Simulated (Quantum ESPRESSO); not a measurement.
# Cd2SeS: band edges against volume, part 2 of 3

How do the gap and the masses of Cd2SeS follow its volume? The cell was relaxed beforehand at this level; its volume lies 5.5 % under that of the starting entry.

Quantum ESPRESSO 7.5; DFT PBEsol, scalar-relativistic, plane waves, GBRV ultrasoft pseudopotentials.

So far, gap (eV): step 4 (band edges, V/V0 = 1) 0.634; step 6 (cell volume -2.0 %) 0.672; step 8 (cell volume +2.0 %) 0.593.

## (9) Cell, V/V0 = 0.96

The cell differs from the one that the last finished run ended in (a 4.243 → 4.158 Å, b 4.243 → 4.158 Å, c 6.927 → 6.789 Å).

Contents of relax.in:

```
 &control
    calculation='vc-relax',
    prefix='x',
    outdir='./tmp',
    pseudo_dir='./pseudo',
    tprnfor=.true.,
    tstress=.true.,
    forc_conv_thr=1.5d-04,
    etot_conv_thr=1.0d-06,
    nstep=40,
 /
 &system
    ibrav=0,
    nat=4,
    ntyp=3,
    ecutwfc=40.0,
    ecutrho=240.0,
    occupations='smearing',
    smearing='gaussian',
    degauss=0.001,
 /
 &electrons
    conv_thr=1.0d-10,
    mixing_beta=0.7,
    electron_maxstep=100,
 /
 &ions
 /
 &cell
    press_conv_thr=0.1,
    cell_dofree='shape',
 /
ATOMIC_SPECIES
 Cd    112.4140  Cd.upf
 Se     78.9710  Se.upf
 S      32.0600  S.upf
CELL_PARAMETERS angstrom
     4.157872472    0.000000000    0.000000000
    -2.078936236    3.600823186    0.000000000
     0.000000000    0.000000000    6.788956645
ATOMIC_POSITIONS crystal
 Cd     0.000000000   0.000000000   0.488819790
 Cd     0.333333333   0.666666667   0.010711320
 Se     0.333333333   0.666666667   0.626858671
 S      0.000000000   0.000000000   0.121609219
K_POINTS automatic
 9 9 4 0 0 0
```

Launch:

```
$ OMP_NUM_THREADS=1 mpirun -n 4 pw.x -nk 4 -in relax.in > relax.out
```

Log:

```text
[banner, memory and clock lines left out]
Program PWSCF v.7.5

     Message from routine setup:
     using ibrav=0 with symmetry is DISCOURAGED, use correct ibrav instead

     G-vector sticks info

     bravais-lattice index     =            0
     lattice parameter (alat)  =       7.8572  a.u.
     unit-cell volume          =     685.9186 (a.u.)^3
     number of atoms/cell      =            4
     number of atomic types    =            3
[...]
Total force =     0.000100     Total SCF correction =     0.000001

     Computing stress (Cartesian axis) and pressure

     negative rho (up, down):  4.409E-02 0.000E+00
          total   stress  (Ry/bohr**3)                   (kbar)     P=       23.83
[...]
0.00000000   0.00016175   0.00000000            0.00       23.79        0.00
  -0.00000000   0.00000000   0.00016243           -0.00        0.00       23.89

     XML data file, charge density, pseudopotentials, collected wavefunctions
[key lines of the parts left out:]
!    total energy              =    -296.45337750 Ry
the Fermi energy is     6.1004 ev
convergence has been achieved in  15 iterations
```

Wall time 2.3 min (4 MPI ranks of Arm Neoverse V1, shared host); peak memory 0.15 GiB.

Little changed from the start: no atom moved by 0.005 Å and no cell edge by 0.1 %.

The pressure is 2.38 GPa.

## (10) Band edges, V/V0 = 0.96

Contents of bands.in:

```
 &control
  verbosity = 'high'
    calculation='bands',
    prefix='x',
    outdir='./tmp',
    pseudo_dir='./pseudo',
 /
 &system
  nbnd = 28
    ibrav=0,
    nat=4,
    ntyp=3,
    ecutwfc=40.0,
    ecutrho=240.0,
    occupations='smearing',
    smearing='gaussian',
    degauss=0.001,
 /
 &electrons
  diago_full_acc = .true.
  diago_thr_init = 1.0d-9
    conv_thr=1.0d-10,
    mixing_beta=0.7,
    electron_maxstep=100,
 /
  ATOMIC_SPECIES
 Cd    112.4140  Cd.upf
 Se     78.9710  Se.upf
 S      32.0600  S.upf
CELL_PARAMETERS angstrom
     4.156671440    0.000000000    0.000000000
    -2.078335720    3.599783061    0.000000000
     0.000000000    0.000000000    6.792880426
ATOMIC_POSITIONS crystal
 Cd     0.000000000   0.000000000   0.488197488
 Cd     0.333333333   0.666666667   0.011105792
 Se     0.333333333   0.666666667   0.627588490
 S      0.000000000   0.000000000   0.121107229
K_POINTS crystal
 106
   0.000000000  0.000000000  0.000000000 1
   0.005292438 -0.002646219  0.000000000 1
   0.000000000  0.004583386  0.000000000 1
   0.000000000  0.000000000  0.008648964 1
   0.003742319  0.001369784  0.000000000 1
   0.003742319 -0.005112103  0.000000000 1
   0.003742319 -0.001871160  0.006115741 1
   0.003742319 -0.001871160 -0.006115741 1
      [... 98 more points cut here ...]
```

Launch:

```
$ OMP_NUM_THREADS=1 mpirun -n 4 pw.x -nk 4 -in bands.in > bands.out
```

Log:

```text
[banner, memory and clock lines left out]
Program PWSCF v.7.5

     Atomic positions and unit cell read from directory:
     ./tmp/x.save/
     Atomic positions from file used, from input discarded

     Message from routine setup:
     using ibrav=0 with symmetry is DISCOURAGED, use correct ibrav instead

     G-vector sticks info

     bravais-lattice index     =            0
     lattice parameter (alat)  =       7.8572  a.u.
     unit-cell volume          =     685.9186 (a.u.)^3
     number of atoms/cell      =            4
     number of atomic types    =            3
[...]
13.1089  13.5379  15.4408  15.4453

          k = 0.0000 0.0053-0.0000 (  2875 PWs)   bands (ev):

[...]
13.1089  13.5379  15.4408  15.4453

          k =-0.0000 0.0000 0.0053 (  2875 PWs)   bands (ev):

[...]
13.1080  13.5373  15.4465  15.4465

     [... levels at further points cut ...]
          k = 0.0115-0.0115-0.0115 (  2887 PWs)   bands (ev):

[...]
-1.6807  -1.5475  -1.5471  -1.2454   1.1344   4.9178   4.9260   5.7538
     5.9592   5.9828   6.7318   8.3395  11.8930  11.9064  12.1939  13.0998
    13.1108  13.5307  15.4063  15.4437

     XML data file, pseudopotentials, collected wavefunctions
```

The job ended after 36 s (4 MPI ranks; peak memory 0.15 GiB; 2.4 min of CPU time).

Principal masses from central differences at 0.008 and 0.03 1/Å; none where several bands meet, where no mass tensor could be fitted or where the gap at the point is too small for a parabola; 0.04 and 0.08 1/Å away from Γ, extrapolated to zero step, since the plane-wave count jumps with k. Band extrema:

| band | point | k1 | k2 | k3 | valleys in the zone | degeneracy | E - E_VBM (eV) | direct gap there (eV) | m1 (m_e) | m2 (m_e) | m3 (m_e) | DOS mass of one valley (m_e) | conductivity mass (m_e) | non-parabolicity (1/eV) |
| --- | --- | --- | --- | --- | --- | --- | --- | --- | --- | --- | --- | --- | --- | --- |
| conduction | Γ | 0 | 0 | 0 | 1 | 1 | 0.7081 | 0.7081 | 0.0846 | 0.0846 | 0.0866 | 0.0853 | 0.0853 | 1.2 |
| valence | Γ | 0 | 0 | 0 | 1 | 2 | 0 | 0.7081 | - | - | - | - | - | - |

The gap is 0.708 eV, +74 meV against the first member of the series.

## (11) Cell, V/V0 = 1.04

The cell differs from the one that the last finished run ended in (a 4.157 → 4.270 Å, b 4.157 → 4.270 Å, c 6.793 → 6.973 Å).

Changes to relax.in since step 9:

```diff
@@ -37,5 +37,5 @@
 CELL_PARAMETERS angstrom
-     4.157872472    0.000000000    0.000000000
-    -2.078936236    3.600823186    0.000000000
-     0.000000000    0.000000000    6.788956645
+     4.270301446    0.000000000    0.000000000
+    -2.135150723    3.698189534    0.000000000
+     0.000000000    0.000000000    6.972530200
 ATOMIC_POSITIONS crystal
```

Launch:

```
$ OMP_NUM_THREADS=1 mpirun -n 4 pw.x -nk 4 -in relax.in > relax.out
```

Log:

```text
[banner, memory and clock lines left out]
Program PWSCF v.7.5

     Message from routine setup:
     using ibrav=0 with symmetry is DISCOURAGED, use correct ibrav instead

     G-vector sticks info

     bravais-lattice index     =            0
     lattice parameter (alat)  =       8.0697  a.u.
     unit-cell volume          =     743.0785 (a.u.)^3
     number of atoms/cell      =            4
     number of atomic types    =            3
[...]
Total force =     0.000163     Total SCF correction =     0.000000

     Computing stress (Cartesian axis) and pressure

     negative rho (up, down):  4.437E-02 0.000E+00
          total   stress  (Ry/bohr**3)                   (kbar)     P=      -21.33
[...]
0.00000000  -0.00014468   0.00000000            0.00      -21.28        0.00
  -0.00000000   0.00000000  -0.00014559           -0.00        0.00      -21.42

     XML data file, charge density, pseudopotentials, collected wavefunctions
[key lines of the parts left out:]
!    total energy              =    -296.45401188 Ry
the Fermi energy is     5.1742 ev
convergence has been achieved in  14 iterations
```

Run time: 2.7 min. Hardware: 4 MPI ranks; peak memory 0.15 GiB; 11 min of CPU time.

The pressure is -2.13 GPa.

## (12) Band edges, V/V0 = 1.04

Contents of bands.in:

```
 &control
  verbosity = 'high'
    calculation='bands',
    prefix='x',
    outdir='./tmp',
    pseudo_dir='./pseudo',
 /
 &system
  nbnd = 28
    ibrav=0,
    nat=4,
    ntyp=3,
    ecutwfc=40.0,
    ecutrho=240.0,
    occupations='smearing',
    smearing='gaussian',
    degauss=0.001,
 /
 &electrons
  diago_full_acc = .true.
  diago_thr_init = 1.0d-9
    conv_thr=1.0d-10,
    mixing_beta=0.7,
    electron_maxstep=100,
 /
  ATOMIC_SPECIES
 Cd    112.4140  Cd.upf
 Se     78.9710  Se.upf
 S      32.0600  S.upf
CELL_PARAMETERS angstrom
     4.270920138    0.000000000    0.000000000
    -2.135460069    3.698725337    0.000000000
     0.000000000    0.000000000    6.970510242
ATOMIC_POSITIONS crystal
 Cd     0.000000000   0.000000000   0.489278312
 Cd     0.333333333   0.666666667   0.010402495
 Se     0.333333333   0.666666667   0.626182368
 S      0.000000000   0.000000000   0.122135825
K_POINTS crystal
 106
   0.000000000  0.000000000  0.000000000 1
   0.005437904 -0.002718952  0.000000000 1
   0.000000000  0.004709363  0.000000000 1
   0.000000000  0.000000000  0.008875129 1
   0.003845179  0.001407433  0.000000000 1
   0.003845179 -0.005252612  0.000000000 1
   0.003845179 -0.001922590  0.006275664 1
   0.003845179 -0.001922590 -0.006275664 1
      [... 98 more points cut here ...]
```

Launch:

```
$ OMP_NUM_THREADS=1 mpirun -n 4 pw.x -nk 4 -in bands.in > bands.out
```

Log:

```text
[banner, memory and clock lines left out]
Program PWSCF v.7.5

     Atomic positions and unit cell read from directory:
     ./tmp/x.save/
     Atomic positions from file used, from input discarded

     Message from routine setup:
     using ibrav=0 with symmetry is DISCOURAGED, use correct ibrav instead

     G-vector sticks info

     bravais-lattice index     =            0
     lattice parameter (alat)  =       8.0697  a.u.
     unit-cell volume          =     743.0785 (a.u.)^3
     number of atoms/cell      =            4
     number of atomic types    =            3
[...]
12.0220  12.2588  14.3734  14.3791

          k = 0.0000 0.0054-0.0000 (  3177 PWs)   bands (ev):

[...]
12.0220  12.2588  14.3734  14.3791

          k = 0.0000-0.0000 0.0054 (  3183 PWs)   bands (ev):

[...]
12.0211  12.2582  14.3802  14.3802

     [... levels at further points cut ...]
          k = 0.0118-0.0118-0.0118 (  3183 PWs)   bands (ev):

[...]
-2.4864  -2.3709  -2.3706  -2.1225   0.6200   4.0293   4.0374   4.7685
     4.9385   4.9651   5.5715   7.2259  10.9002  10.9133  11.1985  12.0130
    12.0239  12.2524  14.3348  14.3774

     XML data file, pseudopotentials, collected wavefunctions
```

Run time: 54 s. Hardware: 4 MPI ranks; peak memory 0.15 GiB; 3.6 min of CPU time.

Principal masses from central differences at 0.008 and 0.03 1/Å; none where several bands meet, where no mass tensor could be fitted or where the gap at the point is too small for a parabola; 0.04 and 0.08 1/Å away from Γ, extrapolated to zero step, since the plane-wave count jumps with k. Band extrema:

| band | point | k1 | k2 | k3 | valleys in the zone | degeneracy | E - E_VBM (eV) | direct gap there (eV) | m1 (m_e) | m2 (m_e) | m3 (m_e) | DOS mass of one valley (m_e) | conductivity mass (m_e) | non-parabolicity (1/eV) |
| --- | --- | --- | --- | --- | --- | --- | --- | --- | --- | --- | --- | --- | --- | --- |
| conduction | Γ | 0 | 0 | 0 | 1 | 1 | 0.5597 | 0.5597 | 0.0711 | 0.0711 | 0.0744 | 0.0722 | 0.0722 | 1.5 |
| valence | Γ | 0 | 0 | 0 | 1 | 2 | 0 | 0.5597 | - | - | - | - | - | - |

The gap is 0.560 eV, -74 meV against the first member of the series.

## (13) Cell, V/V0 = 0.94

The cell differs from the one that the last finished run ended in (a 4.271 → 4.129 Å, b 4.271 → 4.129 Å, c 6.971 → 6.741 Å).

Changes to relax.in since step 11:

```diff
@@ -37,5 +37,5 @@
 CELL_PARAMETERS angstrom
-     4.270301446    0.000000000    0.000000000
-    -2.135150723    3.698189534    0.000000000
-     0.000000000    0.000000000    6.972530200
+     4.128795489    0.000000000    0.000000000
+    -2.064397744    3.575641781    0.000000000
+     0.000000000    0.000000000    6.741479870
 ATOMIC_POSITIONS crystal
```

Launch:

```
$ OMP_NUM_THREADS=1 mpirun -n 4 pw.x -nk 4 -in relax.in > relax.out
```

Log:

```text
[banner, memory and clock lines left out]
Program PWSCF v.7.5

     Message from routine setup:
     using ibrav=0 with symmetry is DISCOURAGED, use correct ibrav instead

     G-vector sticks info

     bravais-lattice index     =            0
     lattice parameter (alat)  =       7.8023  a.u.
     unit-cell volume          =     671.6287 (a.u.)^3
     number of atoms/cell      =            4
     number of atomic types    =            3
[...]
Total force =     0.000167     Total SCF correction =     0.000003

     Computing stress (Cartesian axis) and pressure

     negative rho (up, down):  4.394E-02 0.000E+00
          total   stress  (Ry/bohr**3)                   (kbar)     P=       38.68
[...]
-0.00000000   0.00026254   0.00000000           -0.00       38.62        0.00
  -0.00000000   0.00000000   0.00026372           -0.00        0.00       38.79

     XML data file, charge density, pseudopotentials, collected wavefunctions
[key lines of the parts left out:]
!    total energy              =    -296.45014275 Ry
the Fermi energy is     6.3552 ev
convergence has been achieved in  14 iterations
```

Elapsed: 2.3 min, on 4 MPI ranks; peak memory 0.15 GiB; 9.1 min of CPU time.

The pressure is 3.87 GPa.

## (14) Band edges, V/V0 = 0.94

Contents of bands.in:

```
 &control
  verbosity = 'high'
    calculation='bands',
    prefix='x',
    outdir='./tmp',
    pseudo_dir='./pseudo',
 /
 &system
  nbnd = 28
    ibrav=0,
    nat=4,
    ntyp=3,
    ecutwfc=40.0,
    ecutrho=240.0,
    occupations='smearing',
    smearing='gaussian',
    degauss=0.001,
 /
 &electrons
  diago_full_acc = .true.
  diago_thr_init = 1.0d-9
    conv_thr=1.0d-10,
    mixing_beta=0.7,
    electron_maxstep=100,
 /
  ATOMIC_SPECIES
 Cd    112.4140  Cd.upf
 Se     78.9710  Se.upf
 S      32.0600  S.upf
CELL_PARAMETERS angstrom
     4.126947428    0.000000000    0.000000000
    -2.063473713    3.574041313    0.000000000
     0.000000000    0.000000000    6.747518938
ATOMIC_POSITIONS crystal
 Cd     0.000000000   0.000000000   0.487849711
 Cd     0.333333333   0.666666667   0.011326988
 Se     0.333333333   0.666666667   0.627978687
 S      0.000000000   0.000000000   0.120843614
K_POINTS crystal
 106
   0.000000000  0.000000000  0.000000000 1
   0.005254593 -0.002627296  0.000000000 1
   0.000000000  0.004550611  0.000000000 1
   0.000000000  0.000000000  0.008591208 1
   0.003715558  0.001359989  0.000000000 1
   0.003715558 -0.005075547  0.000000000 1
   0.003715558 -0.001857779  0.006074901 1
   0.003715558 -0.001857779 -0.006074901 1
      [... 98 more points cut here ...]
```

Launch:

```
$ OMP_NUM_THREADS=1 mpirun -n 4 pw.x -nk 4 -in bands.in > bands.out
```

Log:

```text
[banner, memory and clock lines left out]
Program PWSCF v.7.5

     Atomic positions and unit cell read from directory:
     ./tmp/x.save/
     Atomic positions from file used, from input discarded

     Message from routine setup:
     using ibrav=0 with symmetry is DISCOURAGED, use correct ibrav instead

     G-vector sticks info

     bravais-lattice index     =            0
     lattice parameter (alat)  =       7.8023  a.u.
     unit-cell volume          =     671.6287 (a.u.)^3
     number of atoms/cell      =            4
     number of atomic types    =            3
[...]
13.4082  13.8873  15.7350  15.7394

          k = 0.0000 0.0053 0.0000 (  2875 PWs)   bands (ev):

[...]
13.4082  13.8873  15.7350  15.7394

          k =-0.0000-0.0000 0.0053 (  2875 PWs)   bands (ev):

[...]
13.4073  13.8868  15.7406  15.7406

     [... levels at further points cut ...]
          k = 0.0114-0.0114-0.0114 (  2871 PWs)   bands (ev):

[...]
-1.4635  -1.3239  -1.3235  -1.0074   1.2771   5.1669   5.1752   6.0288
     6.2449   6.2678   7.0530   8.6482  12.1663  12.1798  12.4661  13.3991
    13.4101  13.8800  15.7012  15.7378

     XML data file, pseudopotentials, collected wavefunctions
```

Run time: 36 s. Hardware: 4 MPI ranks; peak memory 0.15 GiB.

Principal masses from central differences at 0.008 and 0.03 1/Å; none where several bands meet, where no mass tensor could be fitted or where the gap at the point is too small for a parabola; 0.04 and 0.08 1/Å away from Γ, extrapolated to zero step, since the plane-wave count jumps with k. Band extrema:

| band | point | k1 | k2 | k3 | valleys in the zone | degeneracy | E - E_VBM (eV) | direct gap there (eV) | m1 (m_e) | m2 (m_e) | m3 (m_e) | DOS mass of one valley (m_e) | conductivity mass (m_e) | non-parabolicity (1/eV) |
| --- | --- | --- | --- | --- | --- | --- | --- | --- | --- | --- | --- | --- | --- | --- |
| conduction | Γ | 0 | 0 | 0 | 1 | 1 | 0.7455 | 0.7455 | 0.088 | 0.088 | 0.0896 | 0.0885 | 0.0885 | 1.2 |
| valence | Γ | 0 | 0 | 0 | 1 | 2 | 0 | 0.7455 | - | - | - | - | - | - |

The gap is 0.746 eV, +112 meV against the first member of the series.

## (15) Cell, V/V0 = 1.06

The cell differs from the one that the last finished run ended in (a 4.127 → 4.298 Å, b 4.127 → 4.298 Å, c 6.748 → 7.017 Å).

Changes to relax.in since step 13:

```diff
@@ -37,5 +37,5 @@
 CELL_PARAMETERS angstrom
-     4.128795489    0.000000000    0.000000000
-    -2.064397744    3.575641781    0.000000000
-     0.000000000    0.000000000    6.741479870
+     4.297501551    0.000000000    0.000000000
+    -2.148750775    3.721745516    0.000000000
+     0.000000000    0.000000000    7.016942418
 ATOMIC_POSITIONS crystal
```

Launch:

```
$ OMP_NUM_THREADS=1 mpirun -n 4 pw.x -nk 4 -in relax.in > relax.out
```

Log:

```text
[banner, memory and clock lines left out]
Program PWSCF v.7.5

     Message from routine setup:
     using ibrav=0 with symmetry is DISCOURAGED, use correct ibrav instead

     G-vector sticks info

     bravais-lattice index     =            0
     lattice parameter (alat)  =       8.1211  a.u.
     unit-cell volume          =     757.3685 (a.u.)^3
     number of atoms/cell      =            4
     number of atomic types    =            3
[...]
Total force =     0.000199     Total SCF correction =     0.000001

     Computing stress (Cartesian axis) and pressure

     negative rho (up, down):  4.493E-02 0.000E+00
          total   stress  (Ry/bohr**3)                   (kbar)     P=      -29.77
[...]
0.00000000  -0.00020198  -0.00000000            0.00      -29.71       -0.00
  -0.00000000   0.00000000  -0.00020311           -0.00        0.00      -29.88

     XML data file, charge density, pseudopotentials, collected wavefunctions
[key lines of the parts left out:]
!    total energy              =    -296.45171379 Ry
the Fermi energy is     4.9635 ev
convergence has been achieved in  14 iterations
```

Run time: 2.8 min. Hardware: 4 MPI ranks; peak memory 0.15 GiB.

The pressure is -2.98 GPa.

(Part 2 of 3 ends here.)

[Launcher and loader lines and one remark on files are left out of these logs.]

[Logs are printed without paths, hosts, clocks, repeated set-up lines and the standing remarks that a program may print on its own settings, such as how far it seeks lower states.]

[Hosts, paths, dates, database ids (printed as entryN), source tags and the programs' standing remarks are cut or masked in the printed files.]
